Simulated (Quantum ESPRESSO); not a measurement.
# VSe2: magnetism against biaxial strain

Aim: follow moments and order energies of VSe2 with biaxial strain.

Method: PBE with U = 3.2 eV on V d (ortho-atomic projectors); plane waves with GBRV 1.5 PBE potentials, no spin-orbit coupling, in Quantum ESPRESSO 7.5.

Report form: the programs' logs are mostly left out.

### Step 1. Starting point

Symmetry: P-3m1, No. 164, trigonal system. The conventional cell has a = 3.356 Å, b = 3.356 Å, c = 6.104 Å, α = 90.00°, β = 90.00°, γ = 120.00°. Nearest to V lie 6 Se at 2.43 Å. Se has 3 V at 2.43 Å nearest. Farther neighbours and most contacts between anions are not listed.

The cell comes from Materials Project 2023-11-01, a database of computed structures, and need not be the stable phase.

### Step 2. Biaxial 0.96, ferro +

Lengths in the Cartesian xy plane scale by the factor; z is kept. Atoms keep their fractional places. Seeded atoms are those given a starting moment.

pw.in reads:

```
&CONTROL
  calculation = 'scf'
  prefix = 'pwscf'
  outdir = './tmp'
  pseudo_dir = './pseudo'
  disk_io = 'nowf'
  tprnfor = .true.
  tstress = .true.
/
&SYSTEM
  ibrav = 0
  nat = 3
  ntyp = 2
  ecutwfc = 40
  ecutrho = 280
  nbnd = 21
  occupations = 'smearing'
  smearing = 'fd'
  degauss = 0.00367493
  nspin = 2
  starting_magnetization(1) = 0.1538
  starting_magnetization(2) = 0
/
&ELECTRONS
  conv_thr = 6d-09
  electron_maxstep = 150
  mixing_beta = 0.3
/
ATOMIC_SPECIES
V      50.9415 v_pbe_v1.4.uspp.F.UPF
Se     78.9710 se_pbe_v1.uspp.F.UPF
CELL_PARAMETERS bohr
   6.0882440393    0.0000000000    0.0000000000
  -3.0441220196    5.2725735397    0.0000000000
   0.0000000000    0.0000000000   11.5348882647
ATOMIC_POSITIONS crystal
V       0.0000000000    0.0000000000    0.0000000000
Se      0.6666666700    0.3333333300    0.7587290600
Se      0.3333333300    0.6666666700    0.2412709400
K_POINTS automatic
8 8 4 0 0 0
HUBBARD {ortho-atomic}
U V-3d 3.2000
```

Launch:

```console
$ OMP_NUM_THREADS=1 mpirun -n 2 pw.x -nk 2 -in pw.in > pw.out
```

Elapsed: 27 s, on 2 MPI ranks of Intel Xeon Platinum 8375C at 2.90GHz (Ice Lake), shared host; peak memory 0.28 GiB.

Spin moment in the atom's sphere by atom:

| atom | spin moment in the atom's sphere (μB) |
| --- | --- |
| V1 | 1.32 |
| Se2 | -0.13 |
| Se3 | -0.13 |

Read from the output:

- smearing term TS: 0.01302 eV
- pressure: 22.84 GPa
- magnetization: 1.205 μB
- absolute magnetization: 1.989 μB
- final state: ferromagnetic

### Step 3. Biaxial 0.96, antiferro q=(0,1/2,1/2) +-

The wavevector q is in fractions of the reciprocal vectors of the crystal's primitive cell, as the cells of these inputs are built from it; moments change sign between cells as cos(2π q·R).

pw.in reads:

```
&CONTROL
  calculation = 'scf'
  prefix = 'pwscf'
  outdir = './tmp'
  pseudo_dir = './pseudo'
  disk_io = 'nowf'
  tprnfor = .true.
  tstress = .true.
/
&SYSTEM
  ibrav = 0
  nat = 6
  ntyp = 3
  ecutwfc = 40
  ecutrho = 280
  nbnd = 35
  occupations = 'smearing'
  smearing = 'fd'
  degauss = 0.00367493
  nspin = 2
  starting_magnetization(1) = 0.1538
  starting_magnetization(2) = -0.1538
  starting_magnetization(3) = 0
/
&ELECTRONS
  conv_thr = 1.2d-08
  electron_maxstep = 150
  mixing_beta = 0.3
/
ATOMIC_SPECIES
V1     50.9415 v_pbe_v1.4.uspp.F.UPF
V2     50.9415 v_pbe_v1.4.uspp.F.UPF
Se     78.9710 se_pbe_v1.uspp.F.UPF
CELL_PARAMETERS bohr
   6.0882440393    0.0000000000    0.0000000000
  -6.0882440393   10.5451470793    0.0000000000
  -3.0441220196    5.2725735397   11.5348882647
ATOMIC_POSITIONS crystal
V1      0.0000000000    0.0000000000    0.0000000000
V2      0.0000000000    0.5000000000    0.0000000000
Se      0.6666666700    0.7873021350    0.7587290600
Se      0.6666666700    0.2873021350    0.7587290600
Se      0.3333333300    0.2126978650    0.2412709400
Se      0.3333333300    0.7126978650    0.2412709400
K_POINTS automatic
8 4 4 0 0 0
HUBBARD {ortho-atomic}
U V1-3d 3.2000
U V2-3d 3.2000
```

Run time: 3.5 min. Hardware: 2 MPI ranks; peak memory 0.61 GiB; 7 min of CPU time.

Spin moment in the atom's sphere by atom:

```
atom  spin moment in the atom's sphere (μB)
  V1                                   1.29
  V2                                  -1.29
 Se3                                   0.04
 Se4                                  -0.04
 Se5                                   0.04
 Se6                                  -0.04
```

Numbers from this step:

| Property | Result |
| --- | --- |
| smearing term TS | 0.02518 eV |
| pressure | 23.56 GPa |
| magnetization | 0 μB |
| absolute magnetization | 3.383 μB |
| final state | antiferromagnetic |

### Step 4. Biaxial 0.96, no spin polarisation

pw.in reads:

```
&CONTROL
  calculation = 'scf'
  prefix = 'pwscf'
  outdir = './tmp'
  pseudo_dir = './pseudo'
  disk_io = 'nowf'
  tprnfor = .true.
  tstress = .true.
/
&SYSTEM
  ibrav = 0
  nat = 3
  ntyp = 2
  ecutwfc = 40
  ecutrho = 280
  nbnd = 20
  occupations = 'smearing'
  smearing = 'fd'
  degauss = 0.00367493
/
&ELECTRONS
  conv_thr = 6d-09
  electron_maxstep = 150
  mixing_beta = 0.3
/
ATOMIC_SPECIES
V      50.9415 v_pbe_v1.4.uspp.F.UPF
Se     78.9710 se_pbe_v1.uspp.F.UPF
CELL_PARAMETERS bohr
   6.0882440393    0.0000000000    0.0000000000
  -3.0441220196    5.2725735397    0.0000000000
   0.0000000000    0.0000000000   11.5348882647
ATOMIC_POSITIONS crystal
V       0.0000000000    0.0000000000    0.0000000000
Se      0.6666666700    0.3333333300    0.7587290600
Se      0.3333333300    0.6666666700    0.2412709400
K_POINTS automatic
8 8 4 0 0 0
HUBBARD {ortho-atomic}
U V-3d 3.2000
```

The job ended after 12 s (2 MPI ranks; peak memory 0.25 GiB; 24 s of CPU time).

This step gave:

```
smearing term TS : 0.02182 eV
pressure         : 17.96 GPa
final state      : non-magnetic (no spin polarisation)
```

### Step 5. Biaxial 1.04, ferro +

Edit pw.in of step 4 so:

```diff
@@ -15,3 +15,3 @@
   ecutrho = 280
-  nbnd = 20
+  nbnd = 21
   occupations = 'smearing'
@@ -19,2 +19,5 @@
   degauss = 0.00367493
+  nspin = 2
+  starting_magnetization(1) = 0.1538
+  starting_magnetization(2) = 0
 /
@@ -29,4 +32,4 @@
 CELL_PARAMETERS bohr
-   6.0882440393    0.0000000000    0.0000000000
-  -3.0441220196    5.2725735397    0.0000000000
+   6.5955977092    0.0000000000    0.0000000000
+  -3.2977988546    5.7119546680    0.0000000000
    0.0000000000    0.0000000000   11.5348882647
```

The job ended after 38 s (2 MPI ranks; peak memory 0.31 GiB; 76 s of CPU time).

Numbers from this step:

- smearing term TS: 0.01795 eV
- pressure: 3.708 GPa
- magnetization: 1.277 μB
- absolute magnetization: 2.55 μB
- final state: ferromagnetic
- largest moment: 1.647 μB

### Step 6. The series

The runs not shown differ from these in the moved quantity alone.

States, by row:

```csv
biaxial,ferro +,"antiferro q=(0,1/2,1/2) +-",no spin polarisation
0.96,ferromagnetic,antiferromagnetic,non-magnetic
0.98,ferromagnetic,antiferromagnetic,non-magnetic
1,ferromagnetic,antiferromagnetic,non-magnetic
1.02,ferromagnetic,antiferromagnetic,non-magnetic
1.04,ferromagnetic,antiferromagnetic,non-magnetic
```

The largest site moment by biaxial:

```csv
biaxial (factor),ferro + (μB),"antiferro q=(0,1/2,1/2) +- (μB)"
0.9600,1.32,1.29
0.9800,1.40,1.36
1.0000,1.49,1.42
1.0200,1.57,1.49
1.0400,1.65,1.56
```

The energy less that of the parallel start by biaxial; values in meV a seeded atom:

| biaxial (factor) | antiferro q=(0,1/2,1/2) +- | no spin polarisation |
| --- | --- | --- |
| 0.9600 | -96.1 | 271 |
| 0.9800 | -107 | 356 |
| 1.0000 | -122 | 435 |
| 1.0200 | -141 | 510 |
| 1.0400 | -164 | 581 |

Energy over the lowest against biaxial; values in meV an atom:

```csv
biaxial (factor),ferro +,"antiferro q=(0,1/2,1/2) +-",no spin polarisation
0.9600,284,252,375
0.9800,190,155,309
1.0000,123,82.5,268
1.0200,78.9,31.8,249
1.0400,54.8,0,249
```

### Step 7. Outcome

* moment, parallel start: 1.32 to 1.65 μB
* states met from these starts: antiferromagnetic and ferromagnetic

**Reading.** The moment of the parallel start goes from 1.32 μB at 0.96 to 1.65 μB at 1.04. The net moment of the cell goes from 1.21 to 1.28 μB. The radius of the spheres follows the nearest distance, so part of the change of the site moments is the spheres'. The largest moment of the start antiferro q=(0,1/2,1/2) +- lies between 1.29 and 1.56 μB. Under a U these runs seem to end in unlike orbital states: the fillings of their corrected shells differ, or their energies lie too far apart for exchange alone. The differences are then no exchange energies, and the ranking says little of the magnetic order. Seeding all runs from one set of occupation matrices is the usual remedy. Degenerate orbitals of a corrected shell are partly filled. Whether a state of lower symmetry lies under this one was not tested; under a U it often does.

[Logs and program files are shortened in this print: banners, set-up blocks, solver, clock and traceback lines can be left out without a mark of their own.]

[Logs are printed without paths, hosts, clocks, repeated set-up lines and the standing remarks that a program may print on its own settings, such as how far it seeks lower states.]

[Hosts, paths, dates, database ids (printed as entryN), source tags and the programs' standing remarks are cut or masked in the printed files.]

[Where a cell is said to come from a database of computed structures, the database is the Materials Project.]
